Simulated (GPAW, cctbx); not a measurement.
# Bonding in MgO as X-rays see it

Aim: compute the bonding part of the density of MgO, find which reflections carry it, and see how it biases an ordinary refinement.

**Measured cell.** a = 4.2118 Å at 300 K, by powder X-ray diffraction (“Disentangling orbital and spin exchange interactions for Co$^{2+}$ on a rocksalt lattice”, 2018, arxiv:1807.05012).

The structure was built from the rock-salt structure type, with a starting volume within about 10 % of a database entry's, and then relaxed; it need not be the stable form. All numbers below are calculated, apart from the measured values cited.

### 1. Find the equilibrium geometry

The density hangs on the geometry, so cell and atoms are relaxed first, with the symmetry held. The cutoff is set higher than for the density because stress converges slowly with plane waves.

Settings: GPAW 26.7.0, PBE, 900 eV, 6×6×6 k-points, Fermi–Dirac width 0.05 eV, BFGS to 0.03 eV/Å.

```text
cell
1.0
     0.000000000    2.164565518    2.164565518
     2.164565518    0.000000000    2.164565518
     2.164565518    2.164565518    0.000000000
Mg O
1 1
Direct
0.000000000 0.000000000 0.000000000
0.500000000 0.500000000 0.500000000
```

```console
$ OMP_NUM_THREADS=1 mpirun -n 4 gpaw python run.py > gpaw.log
```

```text
BFGS:    0      -12.190414        0.445628
BFGS:    1      -12.198179        0.367820
BFGS:    2      -12.213900        0.024373
cell  3.0059 3.0059 3.0059  60.00 60.00 60.00
volume 19.204 A^3, largest force 0.000 eV/A, largest stress 0.41 GPa
```

After 2 steps the volume has changed by -5.3 % and the energy by -0.023 eV; the largest stress left is 0.41 GPa. It took 7.7 s on 4 cores of Arm Neoverse V2 (shared host), peak memory 0.79 GiB.

Relaxed structure: Fm-3m (no. 225), a = 4.2509 Å, b = 4.2509 Å, c = 4.2509 Å, α = 90.00°, β = 90.00°, γ = 90.00°.

| atom | mult. | x | y | z |
| --- | --- | --- | --- | --- |
| Mg1 | 4 | 0 | 0 | 0 |
| O1 | 4 | 1/2 | 0 | 0 |

The relaxed a is +0.9 % from the measured value; the calculation has no thermal expansion or zero-point motion.

### 2. The all-electron density

X-rays see the whole electron density, so the PAW density is rebuilt with its core regions. Subtracting spherical free atoms from the same code cancels the cores and leaves the deformation density Δρ, the part due to bonding.

Settings: PBE, 550 eV, 8×8×8 k-points, Fermi–Dirac width 0.05 eV; primitive cell of 2 atoms.

```console
$ OMP_NUM_THREADS=1 mpirun -n 4 gpaw python run.py > gpaw.log
```

```text
|iter:   1|       0s |  -13.287432 | +0.26 |       |
|iter:   2|       1s |  -12.942699 | -1.76 | -0.99 |
|iter:   3|       1s |  -12.008917 | -0.97 | -1.04 |
...
|iter:   7|       1s |  -12.019122c| -5.98 | -3.35 |
|iter:   8|       1s |  -12.019123c| -7.39 | -4.33c|
|iter:   9|       1s |  -12.019123c| -8.16c| -5.18c|
```

```text
grid (36, 36, 36)  electrons 20.000  moved by bonding 0.512 e
deformation density beyond 0.5 A of the nuclei: max 0.180, min -0.075 e/A^3
atom        x       y       z   Voronoi charge  moment
Mg1    0.0000  0.0000  0.0000      0.410       0.00
O 2    0.5000  0.5000  0.5000     -0.410       0.00
mean inner potential of superposed free atoms 17.594 V
total magnetic moment 0.000 muB
```

Deformation density in a plane through the shortest contact of the Mg atom at the origin, in 0.01 e/Å³ (clipped at ±99); x from -1.6 to 3.7 Å, y from 2.4 down to -2.4 Å:

```text
 -3  -3   8  17   .   .  17   8  -3  -3   .   .  -3  -3   8  17
 -1  -2   9  17   .   .  17   9  -2  -1   .   .  -1  -2   9  17
 -6  -4   4  11  17  18  11   4  -4  -6  -1  -1  -6  -4   4  11
 -3  -4  -2   2   8   8   3  -2  -4  -3  -1  -1  -3  -4  -2   3
  6  -1  -4  -5  -4  -4  -5  -4  -1   6  11  11   6  -1  -4  -5
 14   6  -3  -5   .   .  -5  -3   6  14   .   .  14   6  -4  -5
 17  10  -2  -1   .   .  -1  -2  10  17   .   .  17  10  -2  -1
 14   6  -3  -5   .   .  -5  -3   6  14   .   .  14   6  -4  -5
  6  -1  -4  -5  -4  -4  -5  -4  -1   6  11  11   6  -1  -4  -5
 -3  -4  -2   2   8   8   3  -2  -4  -3  -1  -1  -3  -4  -2   3
 -6  -4   4  11  18  17  11   4  -4  -6  -1  -1  -6  -4   4  11
 -1  -2   9  17   .   .  17   9  -2  -1   .   .  -1  -2   9  17
 -3  -3   8  17   .   .  17   8  -3  -3   .   .  -3  -3   8  17
```

Atoms in or within 0.15 Å of the plane: Mg (2.1, 2.1), Mg (2.1, -2.1), Mg (0.0, 0.0), O (2.1, 0.0), O (0.0, 2.1), O (0.0, -2.1) Å. Dots mark points within about 0.45 Å of a nucleus; large values next to them are atomic features.

O gains most (-0.41 e) and Mg loses most (+0.41 e), as electronegativity suggests. Such charges fall far short of formal ones, since overlapping free atoms already put density on their neighbours. Along the shortest contact from the Mg atom at the map's origin, Mg–O at 2.13 Å, Δρ is +0.04 e/Å³ at the midpoint and highest, +0.18, 1.53 Å from Mg (points within 0.5 Å of a nucleus left out): little piles up between the atoms, as in an ionic contact (the run has a band gap). At the midpoints of other shortest contacts it is -0.04 (Mg–Mg, 3.01 Å) e/Å³. Point values carry grid noise of about 0.01 e/Å³. The run needed 9 iterations, 4.2 s.

### 3. From the density to structure factors

The Fourier components of Δρ, added to those of the free atoms, give the static X-ray structure factors; the Mott–Bethe relation turns them into the Fourier components V of the potential that fast electrons feel.

```text
static structure factors of the conventional cell: F in electrons, V (Mott-Bethe) in volts
   h  k  l      d  |F| table  |F| free   |F| DFT   change   |V| free  |V| DFT  change %
   1  1  1  2.4543    12.502    12.602    11.185   -1.417     1.221    1.731     41.7
   0  2  0  2.1254    53.227    53.026    54.091    1.065     7.271    6.984     -3.9
   0  2  2  1.5029    42.867    42.739    42.845    0.106     5.022    5.008     -0.3
   1  3  1  1.2817    12.899    12.763    12.961    0.198     0.317    0.298     -6.1
   2  2  2  1.2271    36.194    36.126    36.006   -0.120     3.942    3.953      0.3
   0  4  0  1.0627    31.446    31.418    31.439    0.021     3.274    3.273     -0.0
   1  3  3  0.9752    10.492    10.387    10.458    0.070     0.319    0.315     -1.3
   0  4  2  0.9505    27.899    27.903    27.866   -0.037     2.809    2.811      0.1
```

The largest X-ray change is -1.42 e on 111, 11.2 % of |F|. For electrons V goes as (Z − F)/g², so a change of F counts against Z − F, which is small at low angle and wherever the atoms' terms cancel: |V| of 111 moves by +41.7 % (1.22 to 1.73 V) against -11.2 % in |F|. The last three rows change by 0.07 e or less, against 1.42 e at the top: the effect is concentrated at low angle. The tabulated Hartree–Fock atoms differ from the free DFT atoms by up to 0.20 e, so the choice of reference atom matters too.

### 4. Which functional?

The same geometry is run with other functionals, to see whether the bonding signal is larger than the spread between approximations. Free atoms are LDA for LDA and PBE otherwise, meta-GGAs and hybrids keep PBE cores; hybrids take a coarser mesh, so PBE is repeated on it.

| run | ΔF 111 (e) | ΔF 020 (e) | ΔF 131 (e) | q(O) (e) | moved (e) | time |
| --- | --- | --- | --- | --- | --- | --- |
| PBE | -1.417 | +1.065 | +0.198 | -0.410 | 0.512 | 4.2 s |
| LDA | -1.360 | +0.994 | +0.181 | -0.394 | 0.488 | 3.9 s |
| revPBE | -1.445 | +1.096 | +0.228 | -0.421 | 0.522 | 4.2 s |
| r2SCAN | -1.496 | +1.174 | +0.290 | -0.444 | 0.558 | 6.4 s |
| HSE06 5×5×5 | -1.486 | +1.154 | +0.271 | -0.439 | 0.550 | 8.3 min |
| PBE 5×5×5 | -1.419 | +1.067 | +0.198 | -0.410 | 0.513 | 3.4 s |
| PBE 300 eV | -1.123 | +0.728 | +0.652 | -0.373 | 0.602 | 3.1 s |
| PBE 750 eV | -1.422 | +1.072 | +0.186 | -0.409 | 0.508 | 4.4 s |
| PBE 4×4×4 | -1.424 | +1.072 | +0.198 | -0.411 | 0.515 | 3.4 s |
| PBE 150 eV (unsound) | +0.671 | -1.346 | +2.854 | -0.245 | 1.172 | 2.7 s |

At the base's settings ΔF(111) spans -1.496 to -1.360 e, a spread of 10 % of the PBE value; over the three listed reflections the spread is at most 55 %, so the sign holds and the size hangs on the functional. Like for like on the coarse mesh, ΔF(111) goes from -1.419 e (PBE) to -1.486 e (HSE06), at 145 times the time; the mesh alone moves PBE by -0.002 e. The run marked unsound (cutoff far too low) misses ΔF(111) by 2.088 e. The hybrid runs use crystal symmetry and a single coarse mesh, with no separate check of either. Times are from shared hosts.

### 5. What a spherical-atom refinement makes of it

Routine crystallography fits spherical atoms. To see the bias, intensities are simulated from tabulated atoms plus the DFT change ΔF, so that bonding alone can misfit (1242 reflections of the full sphere, merged to the counts below, to 0.4 Å, 1 % proportional noise plus counting noise, assumed isotropic U as listed, Δρ smeared by the mean U) and refined with cctbx over different ranges.

```csv
range,data,R1,GooF,U Mg1 (true 0.0061),U O1 (true 0.0068),largest shift (Å),"Δρ max, min (e/Å³)"
all data,52,0.0078,4.82,0.0061,0.0068,0.0000,"0.18, -0.08"
"low resolution, d > 0.84",9,0.0145,12.61,0.0057,0.0067,0.0000,"0.19, -0.07"
"high order, d < 0.75",40,0.0028,0.87,0.0061,0.0068,0.0000,"0.05, -0.03"
"occupancies free, d > 0.7",15,0.0094,7.25,0.0061,0.0083,0.0000,"0.11, -0.08"
```

With all data GooF is 4.82, so the misfit of spherical atoms stands above the noise; the top residual peak lies 0.00 Å from O and 2.13 Å from Mg, on the atom. No U is off by more than 3 s.u. at low resolution. Symmetry fixes every coordinate, so the shifts are zero by construction. With Mg1 held at 1 and the scale free, the other occupancies refine to O1 1.039(0.013), within three s.u. of full.

### 6. Answer

Bonding moves 0.51 e in the primitive cell of MgO and changes the structure factors of the conventional cell in the table above by at most 1.42 e (111, 11.2 %). The shortest bond, Mg–O, has Δρ = +0.04 e/Å³ at its midpoint, which with the charge transfer marks a mainly ionic contact. At the base's settings ΔF(111) spans -1.496 to -1.360 e, a spread of 10 % of the PBE value; over the three listed reflections the spread is at most 55 %, so the sign holds and the size hangs on the functional. With all data GooF is 4.82, so the misfit of spherical atoms stands above the noise. Limits: static density, frozen cores, no spin–orbit coupling.

[Outputs are excerpts: Python notices, other lines and further rows are left out; steps that failed or that the build refused (PBEsol, TPSS) are not shown.]

[Logs are printed without paths, hosts, clocks, repeated set-up lines and the standing remarks that a program may print on its own settings, such as how far it seeks lower states.]
